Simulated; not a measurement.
# SiO2 (P3_221): Cl_O, q = 0

How does the lattice of SiO2 (P3_221) respond to Cl_O at charge 0, and which states lie at the filling edge? The model is a cell of 432 host atoms with 1 O taken out and 1 Cl put in.

Main program and level: unnamed code; plane-wave PAW DFT, PBE; relaxation and single points of a defect supercell.

## (1) Set-up

The cell holds 432 atoms: 144 Si, 287 O and 1 Cl. Its edges and angles: a = 17.385 Å, b = 17.385 Å, c = 22.038 Å, α = 90.0°, β = 90.0°, γ = 120.0°. It derives from SiO2 (space group P3_221). Nearest the centre at fractional (0.405, 0.516, 0.468): Cl150 at 0.00 Å, Si60 at 1.63 Å, Si144 at 1.63 Å, O78 at 2.63 Å, O162 at 2.65 Å, O47 at 2.65 Å, O156 at 2.65 Å, O71 at 2.68 Å.

Known beforehand: the electronic dielectric constant, (2.45, 2.45, 2.48), and the static one, (4.56, 4.56, 4.79), computed on the host (DFPT, PBEsol).

The cell's shortest repeat is 17.4 Å.

Spin is on, and the cell's moment is fixed at 1 μB.

## (2) The atoms on their starting sites, PBE

The electron count is odd, so at least one spin is unpaired; this run locks the moment at 1 μB.

File q0_M1.ideal/input.yaml:

```yaml
crystal:
  lattice:
    - [7.52771365, 4.3461275, 0.0]
    - [-7.52771365, 4.3461275, 0.0]
    - [0.0, 0.0, 5.50951304]
  atoms:
    - { symbol: Si, position: [0.158808, 0.317617, 0.333333] }
    - { symbol: Si, position: [0.492142, 0.984283, 0.333333] }
    - { symbol: Si, position: [0.825475, 0.65095, 0.333333] }
    - { symbol: Si, position: [0.015717, 0.507858, 0.0] }
    - { symbol: Si, position: [0.34905, 0.174525, 0.0] }
    - { symbol: Si, position: [0.682383, 0.841192, 0.0] }
    - { symbol: Si, position: [0.158808, 0.841192, 0.666667] }
    - { symbol: Si, position: [0.492142, 0.507858, 0.666667] }
    - { symbol: Si, position: [0.825475, 0.174525, 0.666667] }
    - { symbol: O, position: [0.300784, 0.443189, 0.538978] }
    - { symbol: O, position: [0.634117, 0.109855, 0.538978] }
    - { symbol: O, position: [0.967451, 0.776522, 0.538978] }
    - { symbol: O, position: [0.142405, 0.699216, 0.872311] }
    - { symbol: O, position: [0.475738, 0.365883, 0.872311] }
    - { symbol: O, position: [0.809071, 0.032549, 0.872311] }
    - { symbol: O, position: [0.223478, 0.190929, 0.205645] }
    - { symbol: O, position: [0.556811, 0.857595, 0.205645] }
    - { symbol: O, position: [0.890145, 0.524262, 0.205645] }
    - { symbol: O, position: [0.223478, 0.032549, 0.794355] }
    - { symbol: O, position: [0.556811, 0.699216, 0.794355] }
    - { symbol: O, position: [0.890145, 0.365883, 0.794355] }
    - { symbol: O, position: [0.142405, 0.443189, 0.127689] }
    - { symbol: O, position: [0.475738, 0.109855, 0.127689] }
    - { symbol: O, position: [0.809071, 0.776522, 0.127689] }
    - { symbol: O, position: [0.300784, 0.857595, 0.461022] }
    - { symbol: O, position: [0.634117, 0.524262, 0.461022] }
    - { symbol: O, position: [0.967451, 0.190929, 0.461022] }
  supercell: [2, 2, 4]
  defects: [{ substitution: { at: 149, symbol: Cl } }]
basis:
  ecutwfc: 420
  xc_grid: 2
hamiltonian:
  xc: pbe
kpoints:
  mp_grid: { grid: [1, 1, 1] }
magnetization:
  spin_polarized: true
  initial_magnetization: 1
  spin_locking: { lock_magnetization: hard }
scf:
  occupations: { method: fermi_dirac, width: 0.01 }
  max_iter: 60
output:
  forces: true
  charged_corrections:
    epsilon: [2.45, 2.45, 2.48]
    static_epsilon: [4.56, 4.56, 4.79]
    defect_position: [0.407061, 0.52067, 0.470288]
  eigenvalues: true
checkpoint:
  write: "../q0_M1.ideal.run"
  compress: false
  write_wavefunctions: false
  write_every: 100000
```

Started as:

```console
$ dft run input.yaml --threads 32 --pin off --max-ram 131891MiB --backend cuda --events-out ev --progress --plain --runs-dir out
```

Numbers of over 12 decimals in the logs are rounded to 6 here.

The program printed:

```text
[... repeated set-up lines and file paths are left out, and long positions are rounded to six places ...]
Engine: dft, aarch64-unknown-linux-gnu
Pseudopotentials: kind: paw
Pseudopotential: Si, paw, valence charge 4, recommended cutoff 420 eV (normal), Si.paw
Pseudopotential: O, paw, valence charge 6, recommended cutoff 420 eV (normal), O.paw
Pseudopotential: Cl, paw, valence charge 7, recommended cutoff 420 eV (normal), Cl.paw
Functional definition: PBE
  parameter kappa = 0.804
  parameter beta = 0.066725
  exchange = pbe_x(kappa = kappa, mu = beta*pi^2/3)
  correlation = pbe_c(beta = beta)
device memory: the entry about to start is reckoned to put 36.8 GiB on a device that reports 182.5 GiB free
GPU FFT provider: cuFFT
GPU libraries: cuBLAS 13.8.1, cuFFT 12.4.0, cuSOLVER 12.3.2
GPU matrix products: emulated (plane waves: as basis.precision tells), large ones in fixed point in workspaces of 1.00 GiB
Crystal: 432 atoms, lattice volume = 5768.046 Å³
Basis set: ecut = 420 eV, 112723 PW (Γ), exchange–correlation on 240×240×300 points (8 copies of the dense FFT grid, shifted against one another)
Bands: 1585, of which v1, the nominal top of the filled ones, is band 1153 counted from 1 (1152 counted from 0)
Symmetry: 1 space group operations
Space group: P1 (ITA 1), of the structure as read, at distance tolerance 1.8e-4 Å
Magnetic group: BNS 1.1 (UNI 1), of the structure as read, at distance tolerance 1.8e-4 Å
k-points: 1
Non-local potential: Si, projectors of the file, l = 0: 2, l = 1: 2, l = 2: 2
Non-local potential: O, projectors of the file, l = 0: 2, l = 1: 2, l = 2: 1
Non-local potential: Cl, projectors of the file, l = 0: 2, l = 1: 2, l = 2: 2
PAW form: soft (Blöchl's): semilocal exchange-correlation on the pseudo side does not see the compensation charge
PAW one-centre angular grid: Si, 110 points (default); XC on 64 Gauss nodes
PAW one-centre angular grid: O, 110 points (default); XC on 64 Gauss nodes
PAW one-centre angular grid: Cl, 110 points (default); XC on 64 Gauss nodes
Initial density: superposition of atomic densities (chi_scale 0.1, normalization cell, long waves kept (reshape's long-wave potential 0.18 eV rms))
Starting moments: Σ|m| = 1 μB on 432 of 432 sites
Initial wavefunctions: pseudopotential atomic-orbital guess
GPU buffer pool allocated for 2160000 grid points (all kernels)
GPU transforms: local potential and band sums: pruned to the plane-wave sphere, on 120×120×150
Functional: x = pbe(κ = 0.804, μ = 0.219515), c = pbe(β = 0.066725)
SCF iter   1: F=—  HF=-256207.418807 eV  |Δ(HF+E_count)|=         —  Δρ=6.29e-2 (↑6.27e-2 ↓6.29e-2)  dr2=8.38e2  dr2_m=5.49e-2  M=1.000 μB ∫|m|=1.006 μB  Hψ=16460
preconditioner: auto → Resta (q_TF=auto, 2.342 Å⁻¹)  ε∞=3.1  [insulator: Δε(μ)=0.024 eV  Ē_g=14.095 eV  σ=0.010 eV  W_gap=0.54  n_scr=1276 (ndim 8)  ℏωp=20.3 eV  f_vac=0.011  D(μ)=35.76/eV (n_scr^D=108)  ε∞_Penn≈3.1]
spin=Collinear: Resta preconditioning applied to the charge; magnetization (m = ρ↑ − ρ↓) channel mixes plain (no charge-response kernel on spin).
SCF iter   2: F=—  HF=-256004.537116 eV  |Δ(HF+E_count)|=    2.03e2  Δρ=2.90e-2 (↑2.90e-2 ↓2.90e-2)  dr2=1.84e2  dr2_m=1.10e-1  M=1.000 μB ∫|m|=1.039 μB  Hψ=5976
SCF iter   3: F=—  HF=-255964.375008 eV  |Δ(HF+E_count)|=    4.02e1  Δρ=1.29e-2 (↑1.29e-2 ↓1.28e-2)  dr2=2.01e1  dr2_m=7.17e-2  M=1.000 μB ∫|m|=1.378 μB  Hψ=6997
SCF iter   4: F=—  HF=-255966.276352 eV  |Δ(HF+E_count)|=    1.90e0  Δρ=5.23e-3 (↑5.23e-3 ↓2.54e-3)  dr2=6.56e0  dr2_m=2.61e-1  M=1.000 μB ∫|m|=1.334 μB  Hψ=8308
SCF iter   5: F=—  HF=-255965.762288 eV  |Δ(HF+E_count)|=   5.14e-1  Δρ=3.05e-3 (↑3.05e-3 ↓8.17e-4)  dr2=2.43e0  dr2_m=1.14e-1  M=1.000 μB ∫|m|=1.282 μB  Hψ=5984
SCF iter   6: F=—  HF=-255965.422008 eV  |Δ(HF+E_count)|=   3.40e-1  Δρ=1.30e-3 (↑1.30e-3 ↓5.18e-4)  dr2=5.01e-1  dr2_m=1.89e-2  M=1.000 μB ∫|m|=1.179 μB  Hψ=7141
SCF iter   7: F=—  HF=-255965.601050 eV  |Δ(HF+E_count)|=   1.79e-1  Δρ=2.85e-3 (↑2.85e-3 ↓4.40e-4)  dr2=2.28e0  dr2_m=1.06e-1  M=1.000 μB ∫|m|=1.119 μB  Hψ=7729  recentre
SCF iter   8: F=—  HF=-255965.432038 eV  |Δ(HF+E_count)|=   1.69e-1  Δρ=1.05e-3 (↑1.05e-3 ↓1.00e-4)  dr2=3.13e-1  dr2_m=1.45e-2  M=1.000 μB ∫|m|=1.085 μB  Hψ=4688
SCF iter   9: F=—  HF=-255965.424832 eV  |Δ(HF+E_count)|=   7.21e-3  Δρ=1.89e-3 (↑1.89e-3 ↓3.99e-5)  dr2=9.77e-1  dr2_m=4.74e-2  M=1.000 μB ∫|m|=1.066 μB  Hψ=4538  recentre
SCF iter  10: F=—  HF=-255965.429081 eV  |Δ(HF+E_count)|=   4.25e-3  Δρ=1.01e-3 (↑1.01e-3 ↓2.18e-5)  dr2=2.93e-1  dr2_m=1.35e-2  M=1.000 μB ∫|m|=1.071 μB  Hψ=4373
SCF iter  11: F=—  HF=-255965.415897 eV  |Δ(HF+E_count)|=   1.32e-2  Δρ=6.95e-4 (↑6.95e-4 ↓1.13e-5)  dr2=1.40e-1  dr2_m=6.35e-3  M=1.000 μB ∫|m|=1.055 μB  Hψ=3011
SCF iter  12: F=—  HF=-255965.413623 eV  |Δ(HF+E_count)|=   2.27e-3  Δρ=7.20e-4 (↑7.20e-4 ↓7.25e-6)  dr2=1.45e-1  dr2_m=6.88e-3  M=1.000 μB ∫|m|=1.050 μB  Hψ=3008
SCF iter  13: F=—  HF=-255965.413800 eV  |Δ(HF+E_count)|=   1.77e-4  Δρ=3.19e-5 (↑3.19e-5 ↓5.66e-6)  dr2=2.30e-4  dr2_m=1.34e-5  M=1.000 μB ∫|m|=1.049 μB  Hψ=2326
SCF iter  14: F=—  HF=-255965.410887 eV  |Δ(HF+E_count)|=   2.91e-3  Δρ=3.53e-5 (↑3.53e-5 ↓4.02e-6)  dr2=3.32e-4  dr2_m=1.61e-5  M=1.000 μB ∫|m|=1.049 μB  Hψ=4241
SCF iter  15: F=—  HF=-255965.410889 eV  |Δ(HF+E_count)|=   2.31e-6  Δρ=3.58e-5 (↑3.58e-5 ↓2.30e-6)  dr2=3.65e-4  dr2_m=1.70e-5  M=1.000 μB ∫|m|=1.049 μB  Hψ=3765
SCF iter  16: F=—  HF=-255965.410885 eV  |Δ(HF+E_count)|=   3.81e-6  Δρ=1.29e-5 (↑1.29e-5 ↓1.53e-6)  dr2=4.93e-5  dr2_m=2.14e-6  M=1.000 μB ∫|m|=1.049 μB  Hψ=2323
SCF iter  17: F=—  HF=-255965.410887 eV  |Δ(HF+E_count)|=   1.52e-6  Δρ=1.91e-5 (↑1.91e-5 ↓8.42e-7)  dr2=1.05e-4  dr2_m=4.84e-6  M=1.000 μB ∫|m|=1.049 μB  Hψ=3476
SCF iter  18: F=—  HF=-255965.410885 eV  |Δ(HF+E_count)|=   1.50e-6  Δρ=6.49e-7 (↑6.49e-7 ↓3.24e-7)  dr2=8.44e-8  dr2_m=7.22e-9  M=1.000 μB ∫|m|=1.049 μB  Hψ=23972
SCF iter  19: F=—  HF=-255965.410885 eV  |Δ(HF+E_count)|=   3.23e-8  Δρ=5.17e-7 (↑5.17e-7 ↓1.50e-7)  dr2=7.05e-8  dr2_m=3.43e-9  M=1.000 μB ∫|m|=1.049 μB  Hψ=7461
SCF iter  20: F=-255965.410885 eV  HF=-255965.410885 eV  |Δ(HF+E_count)|=   1.43e-9  Δρ=2.95e-7 (↑2.95e-7 ↓5.72e-8)  dr2=2.34e-8  dr2_m=1.11e-9  M=1.000 μB ∫|m|=1.049 μB  Hψ=6322
SCF 1 converged in 20 iterations: F = -255965.410885 eV  dr2 = 2.34e-8
  greatest PAW one-centre occupation: 0.947 electrons in one spin orbital (limit 2), on the Cl atom at site 149 (counted from 0), in its partial waves of l = 0
some or all of what a close reads of its open shells is tried by no SCF: some or all of their fillings by name were not asked, since the model of its bands would take too long in so large a cell. [...]
SCF converged after 20 iterations
Stability checked in part: among states of this total moment the steps that led to this state did not find it unstable. No probe was made; neither looks for a lower state of another moment (fixed_total_moment; see scf.lower_state_search)
Magnetization: 1.0000 μB (1153.0000 up, 1152.0000 down)
Absolute magnetization: 1.0454 μB (∫|ρ↑−ρ↓|, with the PAW one-centre terms)
Spin contamination: 0.0013 ħ² per cell (⟨S²⟩ above its minimum at these occupations)
Per-site moments (μB) at R_I (Å): [(9.077156328800428e-5, 0.670558), (9.289450007906615e-5, 0.670557), (9.384003579604883e-5, 0.670559), [... 6 left out ...]
Free energy (F): -255965.410885 eV
Harris-Foulkes:  -255965.410885 eV  (|F-HF|=1.89e-8)
Internal energy: -255965.399162 eV  (E = F + TS)
E sigma→0 (E₀):  -255965.405024 eV
Entropy (-TS):   -0.011724 eV (-0.027 meV/atom)
Fermi energy:    7.689809 (↑ 7.693587, ↓ 4.881655) eV
--- Per-component energies (eV) ---
  E_band       = -10923.475729
  E_kinetic    = 57813.184373
  E_local      = -146343.147408  (includes V_loc(G=0)·N_el)
  E_nonlocal   = 17241.138967
  E_hartree    = 52724.029567
  E_xc         = -29405.454619
  E_vxc        = -34115.576524  (∫ρ·V_xc dr)
  E_paw        = -120179.735428  (= ΣΔE_a)
  E_vpaw       = -10967.876943  (= ΣTr[D̂ρ^β])
  E_aug_tail   = 0.746198  (compensation charges beyond the density's cutoff)
  E_ewald      = -87816.160811
  E_smearing   = -0.011724  (= −TS)
  E_closure    = 0.000000  (closes the sum)
  Σ components = -255965.410885   (vs F -255965.410885, Δ=0.00e0)
--- Forces (eV/Å), atoms counted from 1 ---
  atom   1  Si     0.00212865    -0.01436485    -0.02051624
  atom   2  Si    -0.00567242    -0.01716760    -0.03132385
  [... 4 atoms left out ...]
  [... 426 more lines of this table ...]
  max |Σ_I F_I| component: 3.55e-5 eV/Å
--- Band table (eV) ---
  k-point 0 ↑: bands = ["-18.0787", "-17.1958", "-17.1068", "-17.0843", "-17.0696", "-17.0361", "-16.9921", "-16.9771", "-16.9720", [... rest cut ...]
  k-point 0 ↓: bands = ["-17.8915", "-17.1916", "-17.1007", "-17.0796", "-17.0659", "-17.0349", "-16.9903", "-16.9759", "-16.9692", [... rest cut ...]
```

Elapsed: 10 s, on 1 × NVIDIA GB200 with 32 threads of Arm Neoverse V2, shared host; peak memory 2.6 GiB.

In the SCF lines HF is the Harris–Foulkes energy and dr2 the Hartree energy of the density residual, in eV; the loop may stop once dr2 is under the threshold and the program's other checks hold. Hψ counts applications of the Hamiltonian.

The largest moments in the atoms' spheres: Cl150 0.05, Si60 0.03, Si144 0.03, O47 0.01, O146 0.01, O156 0.01 μB.

## (3) Relaxing the atoms

Each atom starts 0.05 Å or so off its site in a random direction.

q0_M1.relax/input.yaml, as its differences from q0_M1.ideal/input.yaml of step 2:

```diff
@@ -47,3 +47,3 @@
 scf:
-  occupations: { method: fermi_dirac, width: 0.01 }
+  occupations: { method: fixed }
   max_iter: 60
@@ -55,7 +55,10 @@
     defect_position: [0.407061, 0.52067, 0.470288]
-  eigenvalues: true
+relax:
+  f_tol: 0.02
+  max_steps: 60
+  random_displacement: { amplitude: 0.05, seed: 25 }
 checkpoint:
-  write: "../q0_M1.ideal.run"
+  write: "../q0_M1.relax.run"
   compress: false
-  write_wavefunctions: false
+  write_wavefunctions: true
   write_every: 100000
```

The program printed:

```text
[...]
Crystal: 432 atoms, lattice volume = 5768.046 Å³
Basis set: ecut = 420 eV, 112723 PW (Γ), exchange–correlation on 240×240×300 points (8 copies of the dense FFT grid, shifted against one another)
Bands: 1585, of which v1, the nominal top of the filled ones, is band 1153 counted from 1 (1152 counted from 0)
Symmetry: 1 space group operations
k-points: 1
[...]
Starting moments: Σ|m| = 1 μB on 432 of 432 sites
[...]
SCF iter   1: F=—  HF=-256196.693659 eV  |Δ(HF+E_count)|=         —  Δρ=6.34e-2 (↑6.32e-2 ↓6.34e-2)  dr2=8.53e2  dr2_m=1.59e-1  M=1.000 μB ∫|m|=1.041 μB  Hψ=11794
[...]
SCF iter   2: F=—  HF=-255990.027318 eV  |Δ(HF+E_count)|=    2.07e2  Δρ=2.91e-2 (↑2.90e-2 ↓2.91e-2)  dr2=1.87e2  dr2_m=1.21e-2  M=1.000 μB ∫|m|=1.020 μB  Hψ=5505
[...]
SCF iter  25: F=-255949.750033 eV  HF=-255949.750035 eV  |Δ(HF+E_count)|=   5.42e-7  Δρ=2.94e-6 (↑2.94e-6 ↓6.29e-7)  dr2=1.92e-6  dr2_m=1.14e-7  M=1.000 μB ∫|m|=1.053 μB  Hψ=7119
at 1 of the mixer's solves, the last at iteration 15, it left a direction of its history that read negative out of its fit and stepped the other way along it
SCF 1 converged in 25 iterations: F = -255949.750033 eV  dr2 = 1.92e-6
[...]
relax step   1: F+E_penalty+E_count = -255949.75003332 eV  Δ(F+E_penalty+E_count) = +0.000e0 eV  max|allowed force component| = 1.667e1 eV/Å  Δτ_max = 0.0000 Å  (25 SCF iters, dr2 threshold 1.00e-5 eV, accepted)
[...]
relax step   2: F+E_penalty+E_count = -255964.76338049 eV  Δ(F+E_penalty+E_count) = -1.501e1 eV  max|allowed force component| = 7.210e0 eV/Å  Δτ_max = 0.1934 Å  (11 SCF iters, dr2 threshold 1.00e-4 eV, accepted)
relax step   3: F+E_penalty+E_count = -255972.97612153 eV  Δ(F+E_penalty+E_count) = -8.213e0 eV  max|allowed force component| = 1.697e0 eV/Å  Δτ_max = 0.1977 Å  (8 SCF iters, dr2 threshold 1.00e-4 eV, accepted)
relax step   6: F+E_penalty+E_count = -255974.74247354 eV  Δ(F+E_penalty+E_count) = -2.694e-1 eV  max|allowed force component| = 5.279e-1 eV/Å  Δτ_max = 0.1948 Å  (6 SCF iters, dr2 threshold 5.28e-5 eV, accepted)
relax step   9: F+E_penalty+E_count = -255975.25752304 eV  Δ(F+E_penalty+E_count) = -8.688e-2 eV  max|allowed force component| = 2.443e-1 eV/Å  Δτ_max = 0.2000 Å  (7 SCF iters, dr2 threshold 1.24e-5 eV, accepted)
relax step  12: F+E_penalty+E_count = -255975.28570955 eV  Δ(F+E_penalty+E_count) = -6.853e-3 eV  max|allowed force component| = 3.609e-1 eV/Å  Δτ_max = 0.0909 Å  (6 SCF iters, dr2 threshold 2.67e-5 eV, accepted)
relax step  15: F+E_penalty+E_count = -255975.30193328 eV  Δ(F+E_penalty+E_count) = -1.084e-2 eV  max|allowed force component| = 7.108e-2 eV/Å  Δτ_max = 0.0441 Å  (5 SCF iters, dr2 threshold 5.79e-5 eV, accepted)
relax step  17: F+E_penalty+E_count = -255975.30267518 eV  Δ(F+E_penalty+E_count) = +7.046e-5 eV  max|allowed force component| = 2.703e-2 eV/Å  Δτ_max = 0.0144 Å  (6 SCF iters, rejected (line search))
[...]
relax step  18: F+E_penalty+E_count = -255975.30307222 eV  Δ(F+E_penalty+E_count) = -3.266e-4 eV  max|allowed force component| = 1.107e-2 eV/Å  Δτ_max = 0.0069 Å  (6 SCF iters, accepted)
[...]
NSCF: frozen V_eff on 1 k-points
the band table was solved once a step of the walk had ended and its energy, with any forces and stress, was formed, with the checks that follow a solve (17277 applications of the Hamiltonian). They found nothing against the state; [...]
SCF converged after 6 iterations
[...]
Magnetization: 1.0000 μB (1153.0000 up, 1152.0000 down)
Absolute magnetization: 1.0461 μB (∫|ρ↑−ρ↓|, with the PAW one-centre terms)
[...]
Per-site moments (μB) at R_I (Å): [(5.010059443928245e-8, 0.670399), (9.239530552245447e-8, 0.670594), (5.885038539919635e-8, 0.670696), [... 6 left out ...]
Free energy (F): -255975.303072 eV
[...]
Internal energy: -255975.303072 eV  (E = F + TS)
E sigma→0 (E₀):  -255975.303072 eV
Fermi energy:    5.531478 (↑ 5.531478, ↓ 2.054169) eV
[...]
--- Forces (eV/Å), atoms counted from 1 ---
  atom   1  Si    -0.00065951    -0.00014152     0.00051286
  atom   2  Si    -0.00071191    -0.00037065     0.00014992
  [... 4 atoms left out ...]
  [... 426 more lines of this table ...]
  max |Σ_I F_I| component: 3.99e-5 eV/Å
--- Band table (eV) ---
[...]
--- Relaxed structure (18 steps of the walk, 15 accepted, 0 SCFs on fresh bases) ---
  F+E_penalty+E_count = -255975.30307222 eV   max|allowed force component| = 1.107e-2 eV/Å
  atoms:
    - { symbol: Si, position: [0.081084, 0.159983, 0.083369] }
    - { symbol: Si, position: [0.248276, 0.494321, 0.083618] }
    [... 4 atoms left out ...]
  [... 426 more lines of this table ...]
```

The job ended after 83 s (1 × NVIDIA GB200 with 32 threads; peak memory 9.9 GiB; 5.5 min of CPU time).

The steps of the relaxation:

| step | energy less that of the first step (eV) | largest force component (eV/Å) |
| --- | --- | --- |
| 1 | 0.0000 | 16.6695 |
| 2 | -15.0133 | 7.2099 |
| 3 | -23.2261 | 1.6975 |
| 4 | -24.4382 | 0.2970 |
| 5 | -24.7230 | 0.9187 |
| 6 | -24.9924 | 0.5279 |
| 7 | -25.1672 | 0.6599 |
| 8 | -25.4206 | 0.2708 |
| 9 | -25.5075 | 0.2443 |
| 10 | -25.4637 | 0.9141 |
| 11 | -25.5288 | 0.1998 |
| 12 | -25.5357 | 0.3609 |
| 13 | -25.5182 | 0.6561 |
| 14 | -25.5411 | 0.2947 |
| 15 | -25.5519 | 0.0711 |
| 16 | -25.5527 | 0.0235 |
| 17 | -25.5526 | 0.0270 |
| 18 | -25.5530 | 0.0111 |

Relaxation steps 10, 13, 17 were tried and not accepted.

The atoms that moved most (Å, from the sites as typed, ahead of the random displacement, the mean shift of all atoms taken out):

| atom | dx | dy | dz | length |
| --- | --- | --- | --- | --- |
| Cl150 | 0.690 | 0.714 | -0.408 | 1.074 |
| O162 | -0.519 | 0.250 | -0.499 | 0.762 |
| O71 | -0.024 | -0.402 | 0.264 | 0.482 |
| O373 | -0.018 | 0.385 | -0.215 | 0.441 |
| Si144 | -0.135 | 0.256 | -0.277 | 0.400 |
| Si60 | -0.153 | -0.248 | 0.186 | 0.346 |
| Si352 | -0.138 | 0.191 | -0.206 | 0.313 |
| O78 | -0.083 | -0.221 | 0.083 | 0.250 |

The largest force component ends at 0.0111 eV/Å, within the tolerance of 0.02 eV/Å. The energy fell by 25.55 eV, counted from the randomly displaced start.

Neighbours of Cl150 at the end:

```csv
atom,distance (Å)
Si144,2.047
Si60,2.703
O162,2.802
O370,2.848
O156,2.959
O78,3.021
O39,3.094
O146,3.101
O394,3.120
```

Among the bonds that opened: Si60–Cl150 1.63 to 2.70 Å.

[end of part 1 of 2]

[Logs are printed without paths, hosts, clocks, repeated set-up lines and the standing remarks that a program may print on its own settings, such as how far it seeks lower states.]

[Hosts, paths, dates, database ids (printed as entryN), source tags and the programs' standing remarks are cut or masked in the printed files.]

[A defect's name tells the site on which it was built; relaxed atoms can leave that site.]

[For some hosts the program warned that the k-mesh of the response run may be too coarse for force constants and the static dielectric constant; such warnings are not shown here.]
